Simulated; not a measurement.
# Direct or indirect: TeWSe sheet (P3m1)

```
W Te Se
1.0
     3.43721    0.00000    0.00000
    -1.71861    2.97671    0.00000
     0.00000    0.00000   30.70784
W Te Se
1 1 1
Cartesian
  1.7186 0.9922 9.8763
  0.0000 0.0000 8.0036
  0.0000 0.0000 11.5000
```

Method: PBE, independent particles, without spin-orbit coupling, line width 0.15 eV (Gaussian). The band structure gives a fundamental gap of 1.35 eV. The spectrum of vertical transitions near the edge:

| E (eV) | absorbance (%), E ∥ xy |
| --- | --- |
| 0.90 | 0.00 |
| 1.02 | 0.00 |
| 1.14 | 0.10 |
| 1.26 | 0.83 |
| 1.38 | 2.61 |
| 1.50 | 3.99 |
| 1.62 | 4.30 |
| 1.74 | 4.55 |
| 1.86 | 6.10 |
| 1.98 | 9.99 |
| 2.10 | 13.43 |
| 2.22 | 13.66 |
| 2.34 | 12.55 |
| 2.46 | 11.36 |
| 2.58 | 11.30 |

(1) Is the gap direct or indirect, and about where do vertical transitions set in?

Answers

(1) Direct: the band path has its least direct gap at the fundamental one, 1.35 eV, and the curves rise from there. Lines are broadened by 0.15 eV, which spreads the edge.

Cells made by substitution are models, which may or may not match a known phase.

What the underlying runs cost (PBE, TeWSe, 3 atoms, k-mesh 9×9×1, cutoff 420 eV), all on 4 threads of AMD EPYC 9R14 (Zen 4), shared host:

| run | dense mesh | wall time |
| --- | --- | --- |
| cell relaxation | – | 12 s |
| SCF and bands | – | 5.7 s |
| SCF and optical response | 18×18×1 | 76 s |

[Logs are printed without paths, hosts, clocks, repeated set-up lines and the standing remarks that a program may print on its own settings, such as how far it seeks lower states.]
